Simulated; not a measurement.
# Si_S in ZnS (F-43m), charge −2, part 2 of 2

One charge state (−2) of a substitutional impurity in ZnS (F-43m), run in a cell of 54 host atoms with 1 S taken out and 1 Si put in.

Plane-wave PAW DFT, r2SCAN; relaxation and single points of a defect supercell at fixed charge in a uniform background.

So far: Set-up; Geometry, r2SCAN.

## 3. Levels and charges at this geometry

Level of this step: plane-wave PAW DFT, r2SCAN; single point of a charged defect supercell on the structure relaxed with r2SCAN; PAW set soft_1.

The relaxed structure is kept and the sampling changed to a 2×2×2 shifted mesh. This run also reports how far each state near the gap is spread.

The sampling is now a 2×2×2 shifted mesh.

qm2.point/input.yaml reads:

```yaml
crystal:
  checkpoint: "../qm2.relax.run"
  host: checkpoint
total_charge: -2
basis:
  ecutwfc: 500
  xc_grid: 2
hamiltonian:
  xc: r2scan
  pseudopotentials: { kind: paw, paw: { folder: soft_1 } }
kpoints:
  mp_grid: { grid: [2, 2, 2], shift: [0.5, 0.5, 0.5] }
scf:
  occupations: { method: fermi_dirac, width: 0.01 }
  max_iter: 100
output:
  forces: true
  eigenvalues: true
  charged_corrections:
    epsilon: 6.09
    static_epsilon: 9.21
    defect_position: [0.25, 0.583333, 0.583333]
  eigenstates: { localisation: true }
  populations: true
  band_densities: [{ bands: [v1, v1] }, { bands: [c1, c1] }]
  write_density: true
  write_potential: true
  volumetric_format: npy
checkpoint:
  read: "../qm2.relax.run"
  write: "../qm2.point.run"
  compress: false
  write_wavefunctions: false
  write_every: 100000
```

Launch:

```sh
> dft run input.yaml --threads 4 --pin off --max-ram 15073MiB --backend cpu --events-out ev --progress --plain --runs-dir out
```

Numbers of over 12 decimals in the logs are rounded to 6 here.

The log of the run:

```text
[...]
crystal.checkpoint: the structure is that of <dir>, a `relax` run, at its step 5: its result, under r2scan at a charge of -2 e; 54 atoms read, 0 with a starting moment; crystal.structure_sha256 for this input is
[...]
Crystal: 54 atoms, lattice volume = 1057.178 Å³
Basis set: ecut = 500 eV, 26813 PW (Γ), exchange–correlation on 180×180×180 points (8 copies of the dense FFT grid, shifted against one another)
Bands: 297, of which v1, the nominal top of the filled ones, is band 243 counted from 1 (242 counted from 0)
Symmetry: 1 space group operations
[...]
k-points: 4 of 8 (time reversal used)
[...]
Stability of the state it starts from, as read at its close in the unpolarized treatment: not read negative (Ritz values of 1 − χ₀K, real part plus size of imaginary part, from 0.92 to 1.1, by its mixing steps under no symmetry)
[...]
SCF iter   9: F=-114017.742120 eV  HF=-114017.742120 eV  |F-HF|=3.16e-9  |Δ(HF+E_count)|=   3.43e-8  Δρ=1.05e-6  dr2=1.35e-8  dr2_τ=1.96e-10  ethr=1.71e-11  ⟨swp⟩=9.0  Hψ=8532  notcnv=0
SCF 1 converged in 9 iterations: F = -114017.742120 eV  dr2 = 1.35e-8
[...]
SCF converged after 9 iterations
Free energy (F): -114017.742120 eV
[...]
Internal energy: -114017.742120 eV  (E = F + TS)
E sigma→0 (E₀):  -114017.742120 eV
Fermi energy:    7.922124 eV
[...]
--- Forces (eV/Å), atoms counted from 1 ---
  atom   1  Zn     0.02940529     0.02551323     0.02629719
  atom   2  S     -0.02705826    -0.02569470    -0.02484297
  [... 1 atom left out ...]
  atom   4  S     -0.02758987    -0.02000739    -0.02869837
  [... 5 atoms left out ...]
  atom  10  Si     0.03698851     0.03624300     0.03774374
  [... 1 atom left out ...]
  atom  12  S     -0.02842867    -0.03140061     0.00765193
  [... 3 atoms left out ...]
  atom  16  S     -0.03130723     0.00903127    -0.03049647
  atom  17  Zn     0.06114783     0.00678254     0.00677247
  [... 10 atoms left out ...]
  atom  28  S      0.00690249    -0.03530914    -0.03028033
  atom  29  Zn     0.00690515     0.06044335     0.00447750
  [... 3 atoms left out ...]
  atom  33  Zn     0.00514701     0.00608346     0.05772906
  [... 1 atom left out ...]
  atom  35  Zn     0.04156815     0.03987351     0.04605666
  [... 10 atoms left out ...]
  atom  46  S     -0.01880944    -0.03193705    -0.02539139
  [... 8 atoms left out ...]
  max |Σ_I F_I| component: 1.04e-3 eV/Å
--- Charged-cell corrections in eV (Makov–Payne, q = -2.000 e, ε = 6.090 of the electrons, 9.210 with the ions) ---
[...]
E_corr1          = +1.340772  (monopole, q²α_M/2εL)
  F Makov-Payne    = n/a  (the rows are of the electrons' constant alone; dft place-levels tells what screens the charge)
[...]
--- Band table (eV) ---
[...]
[... further k-points left out ...]
--- Löwdin populations: 54 sites ---
  site symbol       q [e]
     0     Zn     10.6838
     1      S      7.1547
  [... 1 atom left out ...]
     3      S      7.1514
  [... 5 atoms left out ...]
     9     Si      5.9714
  [... 1 atom left out ...]
    11      S      7.1521
  [... 3 atoms left out ...]
    15      S      7.1520
    16     Zn     10.7475
  [... 10 atoms left out ...]
    27      S      7.1521
    28     Zn     10.7476
  [... 3 atoms left out ...]
    32     Zn     10.7475
  [... 1 atom left out ...]
    34     Zn     10.7566
  [... 10 atoms left out ...]
    45      S      7.1514
  [... 8 atoms left out ...]
  spilling = 0.011026 (of n_electrons = 486.000000)
--- Band densities, each state counted as filled ---
  window                                       electrons  max residual (eV)  cut levels
  bands: [v1, v1]                               2.000000             1.1e-9           0
  bands: [c1, c1]                               2.000000             2.2e-4           0
```

Run time: 3.9 min. Hardware: 4 threads of Arm Neoverse V1, shared host; peak memory 7.2 GiB.

In the SCF lines HF is the Harris–Foulkes energy and dr2 the Hartree energy of the density residual, in eV; the loop may stop once dr2 is under the threshold and the program's other checks hold. Hψ counts applications of the Hamiltonian.

Under r2SCAN at a 2×2×2 shifted mesh the largest force component on this structure is 0.08 eV/Å.

States next to the filling edge at the first k-point, on the run's own zero (eigenstates.tsv). The participation number counts the atoms that a state is spread over, of 54; bands count from 0.

| spin | band | energy (eV) | occupation | participation | largest share on | share |
| --- | --- | --- | --- | --- | --- | --- |
| both | 237 | 5.009 | 2.00 | 30.6 | S38 | 0.07 |
| both | 238 | 5.313 | 2.00 | 37.8 | S50 | 0.04 |
| both | 239 | 5.313 | 2.00 | 37.8 | S42 | 0.04 |
| both | 240 | 6.854 | 2.00 | 6.0 | Si10 | 0.31 |
| both | 241 | 7.115 | 2.00 | 6.4 | Si10 | 0.31 |
| both | 242 | 7.116 | 2.00 | 6.4 | Si10 | 0.31 |
| both | 243 | 8.722 | 0.00 | 48.5 | Zn1 | 0.03 |
| both | 244 | 9.365 | 0.00 | 45.6 | Zn1 | 0.03 |
| both | 245 | 9.601 | 0.00 | 39.6 | Zn3 | 0.05 |
| both | 246 | 9.704 | 0.00 | 46.0 | Zn13 | 0.03 |
| both | 247 | 9.704 | 0.00 | 46.0 | Zn21 | 0.03 |

Under r2SCAN at the first k-point of a 2×2×2 shifted mesh, the highest filled state is spread over 6 of 54 atoms, and the lowest empty one, 1.61 eV above it, is spread over 49 of 54 atoms.

Valence electrons by atom (Löwdin), nearest atoms first, with the excess over far atoms of the same element, which can also hold differences between inequivalent host sites (the log counts sites from 0):

| atom | distance from the centre (Å) | electrons | excess |
| --- | --- | --- | --- |
| Si10 | 0.03 | 5.971 | - |
| Zn35 | 2.21 | 10.757 | 0.075 |
| Zn29 | 2.26 | 10.748 | 0.066 |
| Zn17 | 2.26 | 10.748 | 0.066 |
| Zn33 | 2.26 | 10.747 | 0.066 |
| S12 | 3.84 | 7.152 | -0.003 |
| S28 | 3.84 | 7.152 | -0.003 |
| S16 | 3.84 | 7.152 | -0.003 |

Smooth density of the highest filled band in the ac plane at fractional y = 0.583, through the centre, with atoms of S and Si within 0.45 Å of it.

Ten steps, logarithmic in the rise over the least value, from '_' (0.00 Å⁻³) to '@' (0.12 Å⁻³), each cell a mean:
```
____________::----::..__________....__________..::==**####++....
--..__________........__________________________..::--++==::====
++::________..------::..________________..____________..--**####
++::________..::--==--..________________..____________..--++##**
::..::----::............________________________________..------
--==++**++++==--..____________________________________________..
++**####%%##**++--..____________________________________..____::
++**##%%@@@@%%##++--....______..::..__________........__::::..::
--++##%%@@@@@@##**==--::..____..----::..........::----::::==--..
..--++##%%%%%%**++++++++--::....--==::..--::....::--==++--::====
::..::==++**++++**##%%##**==::....--::..----::....::--====..--==
::..__..::--==**%%@@@@@@##++--::__....__..::::..__....::::....--
..________..--**%%@@@@@@%%**==::..______________________..______
____________::==**%%%%%%%%**++::________________________________
______________::==**######**==........__________________________
________..::--::..--==++++++::::==++==::______________..________
__________::======--..::::::..--**##**==..____________....______
____________..::====--..____..--**##**::----::..________..______
__________..--==--::::::..__..::====--==##**==::..__________....
..________..--==++==..__________......++####++==::__________....
____________..--====--..______________--++++++--::______________
____________....::::::..______________..::----::..........______
__________..............________________........::--====--..____
__________..::--::....________________________..--==****++--..__
```
Columns run along a (11.4 Å), rows up along c (11.4 Å). Atoms in or near the plane, at fractional coordinates: S at (0.25, 0.25), Si at (0.25, 0.58), S at (0.25, 0.92), S at (0.59, 0.25), S at (0.59, 0.58), S at (0.58, 0.92), S at (0.92, 0.25), S at (0.91, 0.58), S at (0.91, 0.92).

Smooth density of the lowest empty band in the ac plane at fractional y = 0.583, through the centre, with atoms of S and Si within 0.45 Å of it.

Values in units of 1e-3 Å⁻³, 13 rows by 16 columns, each cell a mean:
```
1.2 1.3 1.2 3.7 2.4 0.7 1.3 1.0 5.9 5.1 2.2 0.9 0.7 2.3 3.5 2.4
1.0 0.4 0.6 3.8 3.2 1.0 0.6 0.5 3.1 6.5 4.8 0.5 0.8 1.0 2.5 3.8
0.5 0.3 0.2 0.3 0.6 0.9 1.1 1.0 0.6 0.9 1.5 1.3 1.2 0.9 0.7 0.8
0.6 0.4 0.3 0.4 0.5 0.8 1.4 1.1 0.6 0.8 1.5 2.2 1.9 0.8 0.5 0.7
0.4 0.3 0.4 0.6 1.1 0.8 0.7 0.7 1.8 1.3 0.9 0.7 0.9 1.5 1.9 1.3
0.7 0.3 0.6 0.7 0.5 0.8 0.4 0.2 3.4 3.7 3.0 0.5 0.2 2.1 4.4 4.0
1.1 0.7 0.5 0.6 0.6 0.4 0.3 0.2 0.6 1.9 1.3 0.7 0.5 0.5 1.4 1.8
2.7 2.4 0.8 0.3 0.3 0.3 0.4 0.3 0.3 0.8 1.6 1.9 1.3 0.6 0.6 1.6
2.1 2.5 1.2 1.9 1.0 0.5 0.7 0.5 1.8 1.6 1.4 2.0 1.4 1.5 2.0 1.1
0.8 1.0 1.0 4.6 3.2 0.9 0.7 0.6 2.9 3.2 2.5 0.8 0.8 2.6 4.9 3.3
1.1 0.5 0.5 2.5 2.9 1.0 0.7 0.8 1.0 2.2 3.0 0.6 0.3 0.8 3.5 3.5
1.5 1.2 0.6 0.3 0.4 1.3 1.9 1.2 0.8 0.8 0.6 0.4 0.3 0.3 0.5 1.0
2.1 1.8 0.7 1.0 0.5 1.0 2.3 1.4 1.0 0.7 1.0 0.7 0.4 1.0 0.9 1.3
```
Columns run along a (11.4 Å), rows up along c (11.4 Å). Atoms in or near the plane, at fractional coordinates: S at (0.25, 0.25), Si at (0.25, 0.58), S at (0.25, 0.92), S at (0.59, 0.25), S at (0.59, 0.58), S at (0.58, 0.92), S at (0.92, 0.25), S at (0.91, 0.58), S at (0.91, 0.92).

Electrostatic potential energy in the ac plane at fractional y = 0.583, through the centre, with atoms of S and Si within 0.45 Å of it. With pseudopotentials it is smooth inside the atoms' cores, unlike the true potential.

Values in eV, 13 rows by 16 columns, each cell a mean:
```
  2   3   0 -30 -23   1   3   5 -23 -27  -5   2   5 -13 -30 -14
  4  10   9 -11 -28  -8   9   9  -3 -26 -20   7  10   4 -20 -26
  7  10  11  10   5   5   9  11  10   6   3   8  10  11   8   4
 -8   4   9   9   6  -9   1   9   8   7  -4  -6   7   8   8   4
 -2   0   1 -16  -7  -2  -3   5 -15 -18  -1  -5   3  -9 -21  -2
  5  10   6 -15 -16  -4   9   9 -11 -30 -21   7   9  -3 -28 -28
  6  10  11   6  -5   1  10  11   9  -1  -4   8  11  10   2  -5
 -4   7  10  10   7  -3   5  10  10   7  -2   0   9  10   9   3
-10  -2   4  -6   2  -4  -5   6  -3  -3  -1 -11   3  -1  -8   2
  4   7   3 -29 -28  -1   7   7 -19 -30 -14   6   7  -7 -31 -24
  3  10  10  -2 -21  -6   9  10   5 -16 -16   7  10   9  -8 -19
  4   9  10  10   6   2   8  10  10   7   3   6  10  10   9   4
-14   0   6   3   5 -10  -5   7   4   5  -3 -11   5   4   3   2
```
Columns run along a (11.4 Å; values clipped at the 3rd and 97th percentile), rows up along c (11.4 Å). Atoms in or near the plane, at fractional coordinates: S at (0.25, 0.25), Si at (0.25, 0.58), S at (0.25, 0.92), S at (0.59, 0.25), S at (0.59, 0.58), S at (0.58, 0.92), S at (0.92, 0.25), S at (0.91, 0.58), S at (0.91, 0.92).

From the caveats of place-levels on the r2SCAN run of this state at a 2×2×2 shifted mesh, each cut to its opening words:

- charge −2: it parts from the run that its charge is read beside by 2 carriers, of which the mean alone is read, by its potential at epsilon 6.09, taken for that of held [...]
- charge −2: its alignment with the host at atomic sites is doubtful: the mean over the far sites moves by +0.1291 eV from their farther parts to their nearer, more than [...]

## 4. Outcome

```
charge                                                                 : −2
total moment                                                           : none, the run has no spin polarisation
energy gained in the first finished relaxation of this state as set up : 1.09 eV, from the randomly displaced start
largest displacement from the ideal sites                              : 0.12 Å
neighbours of Si10                                                     : Zn 2.25, Zn 2.25, Zn 2.25, Zn 2.25, S 3.81, S 3.82, S 3.82, S 3.86, S 3.86, S 3.86, S 3.86, S 3.86, S 3.86, S 3.87 Å
correction by place-levels, image charge and alignment (r2SCAN)        : 0.90 eV
move of Si10 off its site                                              : 0.04 Å
highest filled state at the first k-point                              : spread over 6 of 54 atoms
lowest empty state at the first k-point                                : 1.61 eV above it, spread over 49 of 54 atoms
```

At charge −2 the cell relaxes by 1.09 eV from its start (a figure that depends in part on that start) in its first finished relaxation; after the last one (r2SCAN) atoms stand up to 0.12 Å from the ideal sites; at the first k-point the highest filled state is spread over 6 of 54 atoms and the lowest empty one lies 1.61 eV above it. place-levels (r2SCAN) holds charge −2 at 0 μB, and puts (−1/−2) at 2.15 eV above the valence top, with a gap of 2.70 eV. The energy fell by 1.092 eV from the randomly displaced start; against the sites as typed, Zn35 ends farthest off, by 0.12 Å, once the mean shift is taken out. Against a neutral run at the same places, place-levels reads the difference in charge as narrow (1.21 Å where it is widest against the cell, wide from 1.62 Å); the carrier so read can be that of either run. What this leaves open: r2SCAN makes the gap too small and tends to spread out bound carriers.

[Logs are printed without paths, hosts, clocks, repeated set-up lines and the standing remarks that a program may print on its own settings, such as how far it seeks lower states.]

[Hosts, paths, dates, database ids (printed as entryN), source tags and the programs' standing remarks are cut or masked in the printed files.]

[A defect's name tells the site on which it was built; relaxed atoms can leave that site.]

[For some hosts the program warned that the k-mesh of the response run may be too coarse for force constants and the static dielectric constant; such warnings are not shown here.]
